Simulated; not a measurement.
# ThSiO4 (I4_1/amd) (192 atoms): cheaper and dearer calculations compared, part 2 of 5

Aim: see how far forces, energy, pressure and gap of ThSiO4 (I4_1/amd) (192 atoms) move when the settings change, and what each change costs. A setting counts as converged where the r.m.s. difference of forces stays under 1 % of the r.m.s. force.

Kohn-Sham DFT, PBE, PAW (set soft_2), plane waves.

The cell: 32 Th, 32 Si and 128 O. Only the Γ point is sampled in the main run, in a cell whose shortest periodic width is 13 Å. No spin–orbit coupling is included.

So far. Step 3 (Functional B3LYP): Forces differ from the reference by 189 meV/Å r.m.s., 4.7 % of their size; the pressure by -0.95 GPa and the gap by +2.3 eV. It took 3.1 min and 20 cycles; the reference's time can't be set against it, since the two runs asked for unlike analyses.

## (4) Functional HSE06

HSE06 mixes in a quarter of exact exchange at short range, which counters self-interaction, at a higher cost.

This step: Kohn-Sham DFT, HSE06, PAW (set soft_2), plane waves.

File input.yaml:

```yaml
crystal:
  lattice:
    - [14.296, 0.0, 0.0]
    - [0.0, 14.296, 0.0]
    - [0.0, 0.0, 12.618]
  atoms:
    [... the 192 atom lines of step 2 ...]
kpoints:
  mp_grid: { grid: [1, 1, 1] }
hamiltonian:
  xc: hse06
scf:
  occupations: { method: fermi_dirac, width: 0.05 }
output:
  forces: true
  stress: true
  populations: intrinsic
  dos:
    method: { smearing: { sigma: 0.1 } }
    de: 0.1
    projected: { site_lists: { O: [O], Si: [Si], Th: [Th] } }
  eigenvalues: true
```

Run with:

```sh
$ dft run input.yaml --threads 6 --pin off --max-ram 102400MiB --backend cuda --events-out ev --progress --plain --runs-dir out
```

The log of the run:

```text
[...]
GPU FFT provider: cuFFT
GPU libraries: cuBLAS 13.8.2, cuFFT 12.4.0, cuSOLVER 12.3.4
Crystal: 192 atoms, lattice volume = 2578.812 Å³
Basis set: ecut = 420 eV, 50407 PW (Γ), exchange–correlation on 192×192×180 points (8 copies of the dense FFT grid, shifted against one another)
Bands: 832, of which v1, the nominal top of the filled ones, is band 640 counted from 1 (639 counted from 0)
Symmetry: 1 space group operations
[...]
k-points: 1
[...]
GPU buffer pool allocated for 829440 grid points (all kernels)
[...]
SCF iter   1: F=—  HF=-516708.552907 eV  |F-HF|=—  |Δ(HF+E_count)|=         —  Δρ=2.90e-3  dr2=7.23e-2  ethr=1.77e-3  ⟨swp⟩=5.0  Hψ=4008  notcnv=0
[...]
SCF iter   5: F=-516708.828066 eV  HF=-516708.828277 eV  |F-HF|=2.11e-4  |Δ(HF+E_count)|=   2.15e-3  Δρ=1.67e-4  dr2=5.41e-4  ethr=2.07e-7  ⟨swp⟩=3.0  Hψ=1889  notcnv=0
SCF 1 stopped early in 5 iterations: F = -516708.828066 eV  dr2 = 5.41e-4
[...]
GPU FFT provider: cuFFT
GPU libraries: cuBLAS 13.8.2, cuFFT 12.4.0, cuSOLVER 12.3.4
[...]
GPU buffer pool allocated for 829440 grid points (all kernels)
[...]
Exchange kernel: α = 0.2500, screened, ω = 0.2079 Å⁻¹, Wigner–Seitz truncation, v(0) = 1011.6317 eV·Å³, q-mesh 1×1×1, nearest image of the exchange supercell L = 12.62 Å, pair-density grid 72×72×60, without the augmentation charges, whose exchange is taken in its separable form (sized by the pseudopotential files, [...]
Frozen-core exchange: fock
SCF iter   1: F=—  HF=-516795.791109 eV  |F-HF|=—  |Δ(HF+E_count)|=         —  Δρ=1.11e-2  dr2=6.68e0  ethr=4.23e-7  ⟨swp⟩=19.0  Hψ=7829  notcnv=0  reapply=1
[...]
iter 7 solved again at ethr=1.15e-8 eV; its pass at ethr=1.20e-7 eV (dr2=1.47e-4 eV) is discarded
SCF iter   7: F=-516794.226874 eV  HF=-516794.227013 eV  |F-HF|=1.39e-4  |Δ(HF+E_count)|=   3.34e-4  Δρ=6.65e-5  dr2=1.73e-4  ethr=1.15e-8  ⟨swp⟩=5.0  Hψ=3660  notcnv=0
SCF 2 stopped early in 7 iterations: F = -516794.226874 eV  dr2 = 1.73e-4
[...]
hybrid outer 1: dexx = +7.624e-1 eV, tail = 1.35e-3 eV
GPU FFT provider: cuFFT
GPU libraries: cuBLAS 13.8.2, cuFFT 12.4.0, cuSOLVER 12.3.4
GPU buffer pool allocated for 829440 grid points (all kernels)
[...]
Frozen-core exchange: fock
SCF iter   1: F=—  HF=-516794.198899 eV  |F-HF|=—  |Δ(HF+E_count)|=         —  Δρ=5.40e-5  dr2=1.73e-4  ethr=5.29e-7  ⟨swp⟩=13.0  Hψ=4200  notcnv=0  reapply=1
[...]
SCF iter   6: F=—  HF=-516794.198898 eV  |F-HF|=—  |Δ(HF+E_count)|=   3.85e-7  Δρ=1.44e-6  dr2=5.03e-8  ethr=9.22e-12 (applied; sched 1.47e-12)  ⟨swp⟩=10.0  Hψ=4623  notcnv=0  defer=121  reapply=2
SCF iter   7: F=-516794.198898 eV  HF=-516794.198898 eV  |F-HF|=2.39e-9  |Δ(HF+E_count)|=   1.51e-8  Δρ=3.05e-7  dr2=4.14e-9  ethr=7.29e-12 (applied; sched 1.47e-12)  ⟨swp⟩=4.0  Hψ=1756  notcnv=0  defer=63
SCF 3 converged in 7 iterations: F = -516794.198898 eV  dr2 = 4.14e-9
[...]
GPU FFT provider: cuFFT
GPU libraries: cuBLAS 13.8.2, cuFFT 12.4.0, cuSOLVER 12.3.4
GPU buffer pool allocated for 829440 grid points (all kernels)
[...]
Frozen-core exchange: fock
SCF iter   1: F=—  HF=-516794.198898 eV  |F-HF|=—  |Δ(HF+E_count)|=         —  Δρ=1.10e-6  dr2=1.86e-8  ethr=5.57e-11  ⟨swp⟩=18.0  Hψ=5531  notcnv=0  reapply=3
[...]
SCF iter   2: F=-516794.198898 eV  HF=-516794.198898 eV  |F-HF|=1.46e-9  |Δ(HF+E_count)|=   4.48e-9  Δρ=3.26e-7  dr2=2.16e-9  ethr=1.08e-11 (applied; sched 1.34e-12)  ⟨swp⟩=2.0  Hψ=1476  notcnv=0
SCF 4 converged in 2 iterations: F = -516794.198898 eV  dr2 = 2.16e-9
[...]
Free energy (F): -516794.198898 eV
Frozen-core exchange: fock
[...]
Internal energy: -516794.198898 eV  (E = F + TS)
E sigma→0 (E₀):  -516794.198898 eV
Fermi energy:    9.761127 eV
[...]
Σ components = -516794.198898   (vs F -516794.198898, Δ=0.00e0)
--- Forces (eV/Å), atoms counted from 1 ---
  atom   1  Th    -0.29174873     0.50459168     0.17643476
  atom   2  Th    -0.31106828     0.17565613    -0.08214308
  atom   3  Th     0.67634434    -0.93017170     0.09010526
  atom   4  Th     0.03534345    -0.03388436     0.69550816
[...]
atom 192  O      0.02685580    -6.54570248     5.79748107
  max |Σ_I F_I| component: 2.58e-5 eV/Å
--- Stress (GPa, compression-positive) ---
       15.381473       0.036367       0.603370
        0.036366      15.192431       0.525183
        0.603370       0.525182      15.451255
  P = ⅓ Tr σ = 15.3417 GPa (153.417 kbar)
--- Band table (eV) ---
[...]
--- intrinsic populations: 192 sites ---
  site symbol       q [e]
     0     Th     10.4616
     1     Th     10.4515
     2     Th     10.4542
[...]
191      O      6.8291
  spilling = 0.000000 (of n_electrons = 1280.000000)
```

Run time: 3.3 min. Hardware: 1 × NVIDIA H100 80GB HBM3 with 6 threads of AMD EPYC 7R13 (Zen 3), shared host; peak memory 13 GiB; 15 min of CPU time.

That memory is the host's; the program planned up to 10.7 GiB on the GPU.

Forces differ from the reference by 130 meV/Å r.m.s., 3.2 % of their size; the pressure by -4.6 GPa and the gap by +2.0 eV. It took 3.3 min and 21 cycles; the reference's time can't be set against it, since the two runs asked for unlike analyses.

Read from the output:

```yaml
free_energy: -516794.1989 eV
free_energy_per_atom: -2691.6365 eV/atom
scf_cycles: 21
pressure: 15.34 GPa
r_m_s_force_component: 3.915 eV/Å
longest_force: 13.05 eV/Å
fermi_energy: 9.761 eV
spacing_of_highest_filled_and_lowest_empty_level: 5.763 eV
```

Length of the force by element:

```
element  coordination  atoms  mean length of the force (eV/Å)  spread   least  most
      O           all    128                             8.01    1.56    4.19  13.1
     Si           all     32                             2.70    1.31   0.496  6.52
     Th           all     32                            0.735   0.295  0.0927  1.35
```

Intrinsic-atomic-orbital charges by element:

```
element  coordination  atoms  mean charge (e)  spread   least    most
      O           all    128           -0.831  0.0113  -0.861  -0.799
     Si           all     32             1.77  0.0043    1.77    1.79
     Th           all     32             1.55  0.0096    1.53    1.58
```

Density of states as counts of states in windows of 1 eV (from the Fermi level), total and the larger projections:

```
from (eV)  to (eV)  total    O p   Th f  Th d
      -18      -17    9.4    0.3    0.0   0.0
      -17      -11    0.0    0.0    0.0   0.0
      -11      -10    0.1    0.0    0.0   0.0
      -10       -9   33.6   22.7    0.3   2.9
       -9       -8   48.0   33.7    0.8   2.8
       -8       -7  146.5  108.9    2.3  11.0
       -7       -6   90.5   73.3    1.4   7.2
       -6       -5  153.3  132.4    2.6   9.0
       -5       -4  154.4  138.6    3.5   5.8
       -4       -3  136.0  125.4    4.1   3.6
       -3       -2    5.6    5.4    0.1   0.0
       -2        2    0.0    0.0    0.0   0.0
        2        3   10.4    0.3    8.0   1.6
        3        4  254.2    9.2  206.0  33.0
```

Between -26 and -18 eV lie 439 more states.

The stored curve holds about 1216 of the 1280 electrons; the rest, give or take the few that broadening carries across the Fermi level, lie in deeper levels below its range.

The levels nearest the highest filled one (over half full), pooled over k-points and spins:

```
level less the highest filled one (eV)  occupation
                                -0.187           2
                                -0.176           2
                                -0.159           2
                                -0.137           2
                                -0.117           2
                                     0           2
                                  5.76           0
                                  5.82           0
                                  5.83           0
                                  5.84           0
                                  5.85           0
                                  5.86           0
```

## (5) Functional RPBE

This functional strengthens the gradient correction of exchange, which tends to weaken binding against PBE.

This step: Kohn-Sham DFT, RPBE, PAW (set soft_2), plane waves.

input.yaml, the sections that differ from step 4:

```yaml
hamiltonian:
  xc: rpbe
output:
  forces: true
  stress: true
  populations: true
  dos:
    method: { smearing: { sigma: 0.08 } }
    de: 0.1
    projected: { site_lists: { O: [O], Si: [Si], Th: [Th] } }
  eigenvalues: true
# crystal, kpoints, scf: as in step 4
```

The log of the run:

```text
[...]
GPU FFT provider: cuFFT
GPU libraries: cuBLAS 13.8.2, cuFFT 12.4.0, cuSOLVER 12.3.4
Crystal: 192 atoms, lattice volume = 2578.812 Å³
Basis set: ecut = 420 eV, 50407 PW (Γ), exchange–correlation on 192×192×180 points (8 copies of the dense FFT grid, shifted against one another)
Bands: 832, of which v1, the nominal top of the filled ones, is band 640 counted from 1 (639 counted from 0)
Symmetry: 1 space group operations
[...]
k-points: 1
[...]
GPU buffer pool allocated for 829440 grid points (all kernels)
[...]
SCF iter   1: F=—  HF=-517606.124273 eV  |F-HF|=—  |Δ(HF+E_count)|=         —  Δρ=4.33e-3  dr2=3.24e-1  ethr=1.77e-3  ⟨swp⟩=5.0  Hψ=3260  notcnv=0
[...]
SCF iter   9: F=—  HF=-517606.284639 eV  |F-HF|=—  |Δ(HF+E_count)|=   8.03e-7  Δρ=2.97e-6  dr2=1.83e-7  ethr=7.81e-12  ⟨swp⟩=12.0  Hψ=3874  notcnv=0
SCF iter  10: F=-517606.284639 eV  HF=-517606.284639 eV  |F-HF|=1.85e-8  |Δ(HF+E_count)|=   3.24e-8  Δρ=7.58e-7  dr2=1.41e-8  ethr=7.81e-12  ⟨swp⟩=2.0  Hψ=2166  notcnv=0
SCF 1 converged in 10 iterations: F = -517606.284639 eV  dr2 = 1.41e-8
[...]
SCF converged after 10 iterations
Free energy (F): -517606.284639 eV
[...]
Internal energy: -517606.284639 eV  (E = F + TS)
E sigma→0 (E₀):  -517606.284639 eV
Fermi energy:    9.990413 eV
[...]
Σ components = -517606.284639   (vs F -517606.284639, Δ=0.00e0)
--- Forces (eV/Å), atoms counted from 1 ---
  atom   1  Th    -0.27661749     0.47606103     0.17584362
  atom   2  Th    -0.30353630     0.16424444    -0.07443837
  atom   3  Th     0.67164414    -0.87706880     0.09556627
  atom   4  Th     0.01904819    -0.02396586     0.66329514
[...]
atom 192  O      0.03420712    -6.94562434     5.93216670
  max |Σ_I F_I| component: 1.13e-5 eV/Å
--- Stress (GPa, compression-positive) ---
       23.276052       0.039837       0.618447
        0.039837      23.070573       0.542313
        0.618446       0.542312      24.551061
  P = ⅓ Tr σ = 23.6326 GPa (236.326 kbar)
--- Band table (eV) ---
[...]
--- Löwdin populations: 192 sites ---
  site symbol       q [e]
     0     Th     10.6047
     1     Th     10.5967
     2     Th     10.5984
[...]
191      O      6.7133
  spilling = 0.007701 (of n_electrons = 1280.000000)
```

The job ended after 5.5 s (1 × NVIDIA H100 80GB HBM3 with 6 threads; peak memory 1.7 GiB).

That memory is the host's; the program planned up to 8 GiB on the GPU.

Forces differ from the reference by 93 meV/Å r.m.s., 2.3 % of their size; the pressure by +3.7 GPa and the gap by -0.0064 eV.

## (6) Support functions high

With localised support functions most steps grow linearly with size, though the diagonalisation grows faster unless the density matrix is cut; this run measures error and cost at this size. Besides, the program derives a nominal cutoff of 631 eV for this run, against the reference's 420.

This step: Kohn-Sham DFT, PBE, PAW (set soft_2), localised support functions (high).

input.yaml, the sections that differ from step 5:

```yaml
hamiltonian:
  xc: pbe
scf:
  occupations: { method: fermi_dirac, width: 0.05 }
  eigensolver: { kind: { support_functions: { accuracy: high } } }
  max_iter: 150
output:
  forces: true
  stress: true
  populations: true
  dos:
    method: { smearing: { sigma: 0.1 } }
    de: 0.1
    projected: { site_lists: { O: [O], Si: [Si], Th: [Th] } }
  eigenvalues: true
# crystal, kpoints: as in step 5
```

The log of the run:

```text
Warning: scf.eigensolver.kind.support_functions: disabling space-group detection — the functions' gradient is summed over unrotated k-points, so no spatial operation reduces the k-mesh or symmetrises the density; time reversal is kept, so that k and −k are solved as one point where they differ and the mesh holds both, and exact exchange and, on two spinor components, a DFT+U term hold to it where the run has them: [...]
Warning: basis.ecutwfc = 631 eV, auto-derived: no grid that the accuracy of the support functions lays serves the files at the lower one that their records recommend; a deck with other species or settings can derive another value
settings of this run that can trade accuracy for cost: scf.eigensolver.kind.support_functions [...]
[...]
GPU FFT provider: cuFFT
GPU libraries: cuBLAS 13.8.2, cuFFT 12.4.0, cuSOLVER 12.3.4
Crystal: 192 atoms, lattice volume = 2578.812 Å³
Basis set: ecut = 631 eV, 92839 PW (Γ), exchange–correlation on 288×288×250 points (8 copies of the dense FFT grid, shifted against one another)
Bands: 768, of which v1, the nominal top of the filled ones, is band 640 counted from 1 (639 counted from 0)
Symmetry: 1 space group operations
k-points: 1
[...]
GPU buffer pool allocated for 2592000 grid points (all kernels)
[...]
SCF iter   1: F=—  HF=-516625.035316 eV  |F-HF|=—  |Δ(HF+E_count)|=         —  Δρ=9.65e-2  dr2=2.29e2  ethr=1.00e-1
[...]
SCF iter  16: F=—  HF=-516710.168573 eV  |F-HF|=—  |Δ(HF+E_count)|=   4.20e-4  Δρ=5.92e-7  dr2=2.44e-8  ethr=7.28e-12  κ⁻¹=3.0e-5(r=7)
SCF iter  17: F=-516710.168848 eV  HF=-516710.168848 eV  |F-HF|=3.73e-9  |Δ(HF+E_count)|=   2.75e-4  Δρ=2.91e-7  dr2=6.45e-9  ethr=1.91e-12
SCF 1 converged in 17 iterations: F = -516710.173403 eV  dr2 = 6.45e-9
[...]
output.dos: on the support functions the solved levels are converged up to 2.386 eV from the Fermi level, so that the curves end at 1.827 eV, below the run's highest bands: a larger scf.n_extra_bands or scf.max_iter (beside forces or a stress its default or more) can extend them
SCF converged after 17 iterations
[...]
Free energy (F): -516710.173403 eV
[...]
Internal energy: -516710.173403 eV  (E = F + TS)
E sigma→0 (E₀):  -516710.173403 eV
Fermi energy:    9.845999 eV
[...]
Σ components = -516710.173403   (vs F -516710.173403, Δ=0.00e0)
--- Forces (eV/Å), atoms counted from 1 ---
  atom   1  Th    -0.27454455     0.47255594     0.17539583
  atom   2  Th    -0.30289711     0.15509407    -0.07576763
  atom   3  Th     0.66608439    -0.87273357     0.09442136
  atom   4  Th     0.01936169    -0.02238860     0.66290312
[...]
atom 192  O      0.03118935    -6.77644257     5.82599271
  max |Σ_I F_I| component: 1.95e-4 eV/Å
--- Stress (GPa, compression-positive) ---
       19.602548       0.039202       0.611206
        0.039201      19.401201       0.534704
        0.611205       0.534703      20.720322
  P = ⅓ Tr σ = 19.9080 GPa (199.080 kbar)
--- Band table (eV) ---
[...]
--- Löwdin populations: 192 sites ---
  site symbol       q [e]
     0     Th     10.6264
     1     Th     10.6185
     2     Th     10.6201
[...]
191      O      6.7034
  spilling = 0.007745 (of n_electrons = 1280.000000)
```

It took 47 s on 1 × NVIDIA H100 80GB HBM3 with 6 threads; peak memory 6.6 GiB.

That memory is the host's; the program planned up to 22.3 GiB on the GPU.

The program notes that the band table was not solved further than the SCF left it and it switched symmetry off.

Keys that differ from the reference: support_functions.accuracy = "high" and scf.max_iter = 150.

Forces differ from the reference by 1.6 meV/Å r.m.s., 0.039 % of their size, well within a tolerance of 1 %; the energy by -5.2 meV/atom. It took 47 s and 17 cycles; the reference's time can't be set against it, since the two runs asked for unlike analyses. The two runs also began from different starting densities, which bears on cycles and time.

(Continued in part 3 of 5.)

[Logs are printed without paths, hosts, clocks, repeated set-up lines and the standing remarks that a program may print on its own settings, such as how far it seeks lower states.]

[Hosts, paths, dates, database ids (printed as entryN), source tags and the programs' standing remarks are cut or masked in the printed files.]
